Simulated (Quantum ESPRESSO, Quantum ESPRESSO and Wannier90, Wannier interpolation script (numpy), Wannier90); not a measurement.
# Strain and the Hall conductivities of TiC

How sensitive is the Hall response of TiC to the lattice?

Calculated with Quantum ESPRESSO and Wannier90; PBE, plane waves, spinors with spin–orbit coupling; Wannier interpolation.

The database entry behind the starting cell differs from later determinations by our own check (0.1 to 0.3 % short, probably kX units), so it need not match the best structure at ambient conditions.

**1. Set-up**

Symmetry: Fm-3m, No. 225, cubic system. Conventional cell: a = 4.319 Å, b = 4.319 Å, c = 4.319 Å, α = 90.00°, β = 90.00°, γ = 90.00°. Nearest to Ti lie 6 C at 2.16 Å. Nearest to C lie 6 Ti at 2.16 Å. Farther neighbours are not listed.

The cell is taken from the Crystallography Open Database. 

**2. SCF on spinors, Quantum ESPRESSO**

A spin Hall current needs spin–orbit coupling here, so the states are spinors from the start. The run fixes the density and the energy scale for the windows of the Wannier step.

The input, scf.in:

```
&control
  calculation = 'scf', prefix = 'w', outdir = './tmp', pseudo_dir = './pseudo'
/
&system
  ibrav = 0, nat = 2, ntyp = 2
  ecutwfc = 71
  occupations = 'smearing', smearing = 'fd', degauss = 0.003675
  nbnd = 37
  noncolin = .true., lspinorb = .true.
/
&electrons
  conv_thr = 1e-09, mixing_beta = 0.4, mixing_mode = 'plain', electron_maxstep = 100
/
CELL_PARAMETERS angstrom
 0.00000000 2.15930000 2.15930000
 2.15930000 0.00000000 2.15930000
 2.15930000 2.15930000 0.00000000
ATOMIC_SPECIES
 Ti 1.0 Ti.upf
 C 1.0 C.upf
ATOMIC_POSITIONS crystal
 Ti 0.00000000 0.00000000 0.00000000
 C 0.50000000 0.50000000 0.50000000
K_POINTS automatic
 8 8 8 0 0 0
```

Run with:

```console
$ OMP_NUM_THREADS=1 mpirun -n 8 pw.x -nk 8 -in scf.in > scf.out
```

Output:

```text
[excerpt: banner, timings and solver notes left out]
Program PWSCF v.7.5 starts
     bravais-lattice index     =            0
     lattice parameter (alat)  =       5.7707  a.u.
     unit-cell volume          =     135.8831 (a.u.)^3
     number of atoms/cell      =            2
     number of atomic types    =            2
     number of electrons       =        16.00
     number of Kohn-Sham states=           37
[...]
Called by electrons:
     Called by c_bands:
     Called by *egterg:
     Called by h_psi:
                                        0.00s GPU  (     177 calls)
     General routines
     Parallel routines
=------------------------------------------------------------------------------=
   JOB DONE.
=------------------------------------------------------------------------------=
=------------------------------------------------------------------------------=
   JOB DONE.
=------------------------------------------------------------------------------=
[key lines of the parts left out:]
!    total energy              =    -130.86714134 Ry
the Fermi energy is    14.8448 ev
convergence has been achieved in  12 iterations
```

Wall time 5.6 s (8 MPI ranks of Arm Neoverse V2, shared host); 44 s of CPU time.

This step gave:

```
Fermi energy : 14.84 eV
```

The run, held to time reversal, converged; its Fermi energy lies at 14.84 eV on this program's zero.

**3. States on the Wannier mesh**

This interface needs every point of a uniform mesh, without symmetry, and many empty states for the outer window.

The input, nscf.in:

```
&control
  calculation = 'nscf', prefix = 'w', outdir = './tmp', pseudo_dir = './pseudo', verbosity = 'low'
/
&system
  ibrav = 0, nat = 2, ntyp = 2
  ecutwfc = 71
  occupations = 'smearing', smearing = 'fd', degauss = 0.003675
  nbnd = 62
  noncolin = .true., lspinorb = .true.
  nosym = .true., noinv = .true.
/
&electrons
  conv_thr = 1e-09, mixing_beta = 0.4, mixing_mode = 'plain', electron_maxstep = 100, diago_full_acc = .true.
/
CELL_PARAMETERS angstrom
 0.00000000 2.15930000 2.15930000
 2.15930000 0.00000000 2.15930000
 2.15930000 2.15930000 0.00000000
ATOMIC_SPECIES
 Ti 1.0 Ti.upf
 C 1.0 C.upf
ATOMIC_POSITIONS crystal
 Ti 0.00000000 0.00000000 0.00000000
 C 0.50000000 0.50000000 0.50000000
K_POINTS crystal
216
 0.0000000000 0.0000000000 0.0000000000 0.00462963
 0.0000000000 0.0000000000 0.1666666667 0.00462963
 0.0000000000 0.0000000000 0.3333333333 0.00462963
 ... (the rest of the uniform mesh)
```

Run with:

```console
$ OMP_NUM_THREADS=1 mpirun -n 8 pw.x -nk 8 -in nscf.in > nscf.out
```

Output:

```text
[excerpt: banner, timings and solver notes left out]
[banner, memory and clock lines left out]
     bravais-lattice index     =            0
     lattice parameter (alat)  =       5.7707  a.u.
     unit-cell volume          =     135.8831 (a.u.)^3
     number of atoms/cell      =            2
     number of atomic types    =            2
     number of electrons       =        16.00
     number of Kohn-Sham states=           62
     kinetic-energy cutoff     =      71.0000  Ry
     charge density cutoff     =     284.0000  Ry
[...]
Dense  grid:    10969 G-vectors     FFT dimensions: (  32,  32,  32)
     The potential is recalculated from file :
     ./tmp/w.save/charge-density
     Starting wfcs are   28 randomized atomic wfcs +   34 random wfcs
     Band Structure Calculation
     End of band structure calculation
     Number of k-points >= 100: set verbosity='high' to print the bands.
     the Fermi energy is    14.7783 ev
     (compare with:    14.8448 eV, computed in scf)
     XML data file, pseudopotentials, collected wavefunctions
                                        0.00s GPU  (     978 calls)
                                        0.00s GPU  (     978 calls)
```

The job ended after 40 s (8 MPI ranks; 5.3 min of CPU time).

**4. The interface to Wannier90**

Overlaps between neighbouring points give spreads and the position operator; the spin matrices serve the spin current.

The input, pw2wan.in:

```
&inputpp
  outdir = './tmp', prefix = 'w', seedname = 'w'
  write_mmn = .true., write_amn = .true., write_spn = .true., spn_formatted = .true.
/
```

Run with:

```console
$ OMP_NUM_THREADS=1 mpirun -n 8 pw2wannier90.x -in pw2wan.in > pw2wannier90.out
```

Output:

```text
[excerpt: banner, timings and solver notes left out]
[banner, memory and clock lines left out]
     Reading nscf_save data
     ./tmp/w.save/
     IMPORTANT: XC functional enforced from input :
     Exchange-correlation= PBE
                           (   1   4   3   4   0   0   0)
     Any further DFT definition will be discarded
     Please, verify this is what you really want
     Reading collected, re-writing distributed wavefunctions
      Spin CASE ( non-collinear )
  Wannier mode is: standalone
  -----------------
  *** Reading nnkp
  -----------------
[...]
0.000000    0.000000    0.000000  1  1  1    1.000000
[... cut ...]
  *** Compute  A projections
  Number of local k points =      216
  AMN calculated
  ---------------
  *** Compute  M
  ---------------
  Number of local k points =      216
  MMN calculated
  ------------------
  *** Compute  Spin
  ------------------
  Number of local k points =      216
  SPIN calculated
  *** Orbital terms are not computed
  *** SHC terms are not computed
  ----------------
  *** Write bands
  ----------------
  *** Plot info is not printed
  *** Parity info is not printed
  ------------
  *** Stop pp
  ------------
     Internal routines:
     Internal routines:
```

Elapsed: 18 s, on 8 MPI ranks; 2.4 min of CPU time.

**5. Wannier90**

The subspace is chosen for smoothness across the zone with the frozen states kept; with no localisation steps the functions are the projections of the trial orbitals on that subspace.

The input, w.win:

```
num_wann = 26
num_bands = 54
exclude_bands = 1-8
dis_win_max = 58.35
dis_froz_max = 17.84
dis_num_iter = 100
dis_conv_tol = 1e-7
dis_mix_ratio = 0.8
num_iter = 0
conv_tol = 1e-6
conv_window = 4
num_print_cycles = 50
guiding_centres = true
spinors = true
spn_formatted = true
write_u_matrices = true
begin projections
f=0.000000,0.000000,0.000000:s;p;d
f=0.500000,0.500000,0.500000:s;p
end projections
begin unit_cell_cart
ang
 0.00000000 2.15930000 2.15930000
 2.15930000 0.00000000 2.15930000
 2.15930000 2.15930000 0.00000000
end unit_cell_cart
begin atoms_frac
Ti 0.00000000 0.00000000 0.00000000
C 0.50000000 0.50000000 0.50000000
end atoms_frac
mp_grid = 6 6 6
begin kpoints
 0.0000000000 0.0000000000 0.0000000000
 0.0000000000 0.0000000000 0.1666666667
 0.0000000000 0.0000000000 0.3333333333
 ... (the rest of the uniform mesh)
end kpoints
```

Run with:

```console
$ OMP_NUM_THREADS=1 mpirun -n 8 wannier90.x w > wannier90.out
```

Output:

```text
[excerpt: banners, tables of k-points and intermediate centres left out]
                                    SYSTEM
                                    ------
                              Lattice Vectors (Ang)
                    a_1     0.000000   2.159300   2.159300
                    a_2     2.159300   0.000000   2.159300
                    a_3     2.159300   2.159300   0.000000
                   Unit Cell Volume:      20.13580  (Ang^3)
                        Reciprocal-Space Vectors (Ang^-1)
                    b_1    -1.454913   1.454913   1.454913
[...]
 All done: wannier90 exiting
```

Read from the output:

```
gauge-invariant spread : 16.21 Å²
diagonal spread        : 1.76e-6 Å²
off-diagonal spread    : 12.58 Å²
total spread           : 28.79 Å²
```

Interpolated by postw90 (geninterp) along a path through the zone, the model misses the run's bands near the Fermi energy by 8.8 meV r.m.s. (37 meV at most).

**6. Interpolation on dense meshes**

The spin Berry curvature peaks sharply where spin–orbit coupling splits states near the Fermi energy, so the sum is repeated on finer meshes, and a temperature smooths the occupation step.

A script takes Wannier90's subspace and gauge as they are, with no iterations of its own, and reads the exact spin matrices. Pairs of states closer than 0.02 eV are damped in the spin and orbital sums (the key broadening serves the optics alone). Meshes are rounded to multiples of the Wannier mesh, and the results are averaged over the point group, which imposes its zeros and equalities. The key l_leaves_out drops the listed p shells from the orbital operator. 

The input, berry.in:

```
seed = w
model = wannier90
reduce_mesh = true
fermi_energy = 14.84483
temperature = 300
threads = 8
electrons = 8
meshes = 42 42 42  84 84 84  126 126 126
outer_window = 2.24 58.35
frozen_window = 2.24 17.84
l_leaves_out = 2  # p shells of the metals
broadening = 0.05
```

Run with:

```console
$ python berry.py berry.in
```

Output:

```text
Wannier interpolation of Berry-phase quantities

 bands 54, functions 26, k-points 216 (6 6 6), neighbours 8
 states in the outer window: 44 to 52; frozen: 8 to 18
 subspace: Omega_I = 16.2135 A^2 [...]; least singular value of the projections 1.56e-01; [...]; share on the trial orbitals 0.9950
 total spread 28.7932 A^2
   n      centre (A)                     spread (A^2)
   1    0.0000    0.0000    0.0000     1.9576
   2    0.0000    0.0000    0.0000     1.9576
   3    0.0000    0.0000    0.0000     1.9507
   4    0.0000    0.0000    0.0000     1.9507
   5    0.0000    0.0000    0.0000     1.9507
   6    0.0000    0.0000    0.0000     1.9507
[...]
sums are averaged over 96 operations of the point group (48 with time reversal)
 Fermi level of the model for 8 electrons at 300 K: 14.8970 eV (+52 meV from the typed one)
 model ready after 5 s

 anomalous Hall conductivity at the Fermi level (S/cm)
   mesh            T = 0: yz          zx          xy    |  T: yz          zx          xy       seconds   points summed
   42   42   42          0.0         0.0         0.0  |         0.0         0.0         0.0      13.1     74088
   84   84   84          0.0         0.0         0.0  |         0.0         0.0         0.0       4.1     22464
  126  126  126          0.0         0.0         0.0  |         0.0         0.0         0.0       9.6     61776
 mesh 42 42 42: spin Hall z:xy x:yz y:zx    -155.7    -155.7    -155.7; orbital     921.1     921.1     921.1; Nernst   0.000   0.000   0.000
 mesh 84 84 84: spin Hall z:xy x:yz y:zx    -154.0    -154.0    -154.0; orbital     921.6     921.6     921.6; Nernst   0.000   0.000   0.000
 mesh 126 126 126: spin Hall z:xy x:yz y:zx    -154.8    -154.8    -154.8; orbital     920.1     920.1     920.1; Nernst   0.000   0.000   0.000
 largest part removed by the averaging on the shifted mesh 42 42 42 (noise of model and mesh): ahc 0, shc 2, ohc 24

 at the Fermi level, T = 300 K: states below 8.000, density of states 0.283 /eV a cell
[...]
plasma energies xx yy zz (eV):    3.590    3.590    3.590
[...]
spin Hall conductivity ((hbar/e) S/cm); rows current, columns field
   x         0.0        0.0        0.0
             0.0        0.0     -154.8
             0.0      154.8        0.0
   y         0.0        0.0      154.8
             0.0        0.0        0.0
          -154.8        0.0        0.0
   z         0.0     -154.8        0.0
           154.8        0.0        0.0
             0.0        0.0        0.0
 orbital (atom-centred) Hall conductivity ((hbar/e) S/cm); rows current, columns field
   x         0.0        0.0        0.0
             0.0        0.0      920.1
             0.0     -920.1        0.0
   y         0.0        0.0     -920.1
             0.0        0.0        0.0
           920.1        0.0        0.0
   z         0.0      920.1        0.0
          -920.1        0.0        0.0
             0.0        0.0        0.0
[...]
done after 32 s
```

Elapsed: 33 s, on 8 threads; peak memory 0.47 GiB; 3.8 min of CPU time.

Counting electrons on the dense mesh moves the Fermi energy by +52 meV from the typed one; the mesh and smearing of the self-consistent run and the miss of the model all enter. All sums of the script use the moved value.

The model follows the run's bands within 1.5 eV of the Fermi energy to 8.8 meV r.m.s. and 37 meV at worst, inside the 50 and 400 meV that were set as limits.

On the meshes from coarse to fine the spin Hall component z:xy at 300 K reads -156, -154 and -155 (hbar/e) S/cm. The last step changes it by under 1 %, so at the Fermi energy the sum has settled for this model.

T = 300 K, mesh [126, 126, 126]. Table of spin Hall conductivity, z:xy = x:yz = y:zx by shift of the Fermi energy, zero at the neutral filling:

shift of the Fermi energy (eV), spin Hall conductivity, z:xy = x:yz = y:zx ((hbar/e) S/cm) and a bar from the least value:
```
    -1.50         -5 ##############################
    -1.40         -5 ##############################
    -1.35         -5 ##############################
    -1.25         -6 ##############################
    -1.20         -6 ##############################
    -1.10         -8 ##############################
    -1.00        -10 #############################
    -0.95        -12 #############################
    -0.85        -16 #############################
    -0.75        -22 ############################
    -0.70        -25 ############################
    -0.60        -40 ###########################
    -0.55        -53 ##########################
    -0.45       -157 ################
    -0.35       -330 
    -0.30       -298 ###
    -0.20       -256 #######
    -0.10       -254 #######
    -0.05       -224 ##########
     0.00       -155 ################
     0.05       -104 #####################
     0.10        -81 #######################
     0.20        -66 ########################
     0.30        -63 #########################
     0.35        -64 ########################
     0.45        -69 ########################
     0.55        -42 ###########################
     0.60        -33 ###########################
     0.70        -43 ##########################
     0.75        -46 ##########################
     0.85        -31 ############################
     0.95        -44 ##########################
     1.00        -82 #######################
     1.10        -87 ######################
     1.20        -62 #########################
     1.25        -60 #########################
     1.35        -52 ##########################
     1.40        -47 ##########################
     1.50        -48 ##########################
```

**7. SCF on spinors, Quantum ESPRESSO**

The cell is changed (volume strain -0.080, counted from the unstrained cell), and the chain is run anew.

The cell differs from the one that the last finished run ended in (a 3.054 → 2.970 Å, b 3.054 → 2.970 Å, c 3.054 → 2.970 Å).

scf.in, as its differences from that of step 2:

```diff
@@ -14,5 +14,5 @@
 CELL_PARAMETERS angstrom
- 0.00000000 2.15930000 2.15930000
- 2.15930000 0.00000000 2.15930000
- 2.15930000 2.15930000 0.00000000
+ 0.00000000 2.10011105 2.10011105
+ 2.10011105 0.00000000 2.10011105
+ 2.10011105 2.10011105 0.00000000
 ATOMIC_SPECIES
@@ -24,2 +24,2 @@
 K_POINTS automatic
- 8 8 8 0 0 0
+ 9 9 9 0 0 0
```

Run with:

```console
$ OMP_NUM_THREADS=1 mpirun -n 8 pw.x -nk 8 -in scf.in > scf.out
```

Output:

```text
[excerpt: banner, timings and solver notes left out]
[banner, memory and clock lines left out]
     bravais-lattice index     =            0
     lattice parameter (alat)  =       5.6125  a.u.
     unit-cell volume          =     125.0125 (a.u.)^3
     number of atoms/cell      =            2
     number of atomic types    =            2
     number of electrons       =        16.00
     number of Kohn-Sham states=           37
[...]
The total energy is F=E-TS. E is the sum of the following terms:
     one-electron contribution =     -24.95673199 Ry
     hartree contribution      =      21.62709444 Ry
     xc contribution           =     -21.92433332 Ry
     ewald contribution        =    -105.60209604 Ry
     convergence has been achieved in  11 iterations
     XML data file, charge density, pseudopotentials, collected wavefunctions
                                        0.00s GPU  (     194 calls)
                                        0.00s GPU  (     194 calls)
[key lines of the parts left out:]
!    total energy              =    -130.85625318 Ry
the Fermi energy is    16.3833 ev
```

Run time: 6.1 s. Hardware: 8 MPI ranks; 48 s of CPU time.

Read from the output:

```
Fermi energy : 16.38 eV
```

The run, held to time reversal, converged; its Fermi energy lies at 16.38 eV on this program's zero.

**8. Wannier90**

Wannier90 is run for this member, with no localisation steps.

w.win, as its differences from that of step 5:

```diff
@@ -3,4 +3,4 @@
 exclude_bands = 1-8
-dis_win_max = 58.35
-dis_froz_max = 17.84
+dis_win_max = 62.18
+dis_froz_max = 19.38
 dis_num_iter = 100
@@ -22,5 +22,5 @@
 ang
- 0.00000000 2.15930000 2.15930000
- 2.15930000 0.00000000 2.15930000
- 2.15930000 2.15930000 0.00000000
+ 0.00000000 2.10011105 2.10011105
+ 2.10011105 0.00000000 2.10011105
+ 2.10011105 2.10011105 0.00000000
 end unit_cell_cart
```

Run with:

```console
$ OMP_NUM_THREADS=1 mpirun -n 8 wannier90.x w > wannier90.out
```

Output:

```text
[excerpt: banners, tables of k-points and intermediate centres left out]
                                    SYSTEM
                                    ------
                              Lattice Vectors (Ang)
                    a_1     0.000000   2.100111   2.100111
                    a_2     2.100111   0.000000   2.100111
                    a_3     2.100111   2.100111   0.000000
                   Unit Cell Volume:      18.52494  (Ang^3)
                        Reciprocal-Space Vectors (Ang^-1)
                    b_1    -1.495917   1.495917   1.495917
[...]
 All done: wannier90 exiting
```

This step gave:

```
gauge-invariant spread : 15.88 Å²
diagonal spread        : 2.20e-6 Å²
off-diagonal spread    : 12.37 Å²
total spread           : 28.25 Å²
```

Interpolated by postw90 (geninterp) along a path through the zone, the model misses the run's bands near the Fermi energy by 10 meV r.m.s. (42 meV at most).

[end of part 1 of 2]

[Logs and program files are shortened in this print: banners, set-up blocks, solver, clock and traceback lines can be left out without a mark of their own.]

[Logs are printed without paths, hosts, clocks, repeated set-up lines and the standing remarks that a program may print on its own settings, such as how far it seeks lower states.]

[Hosts, paths, dates, database ids (printed as entryN), source tags and the programs' standing remarks are cut or masked in the printed files.]

[Where a cell is said to come from a database of computed structures, the database is the Materials Project.]

[Lattice constants of own cells that a recipe calls measured were typed without a cited source.]
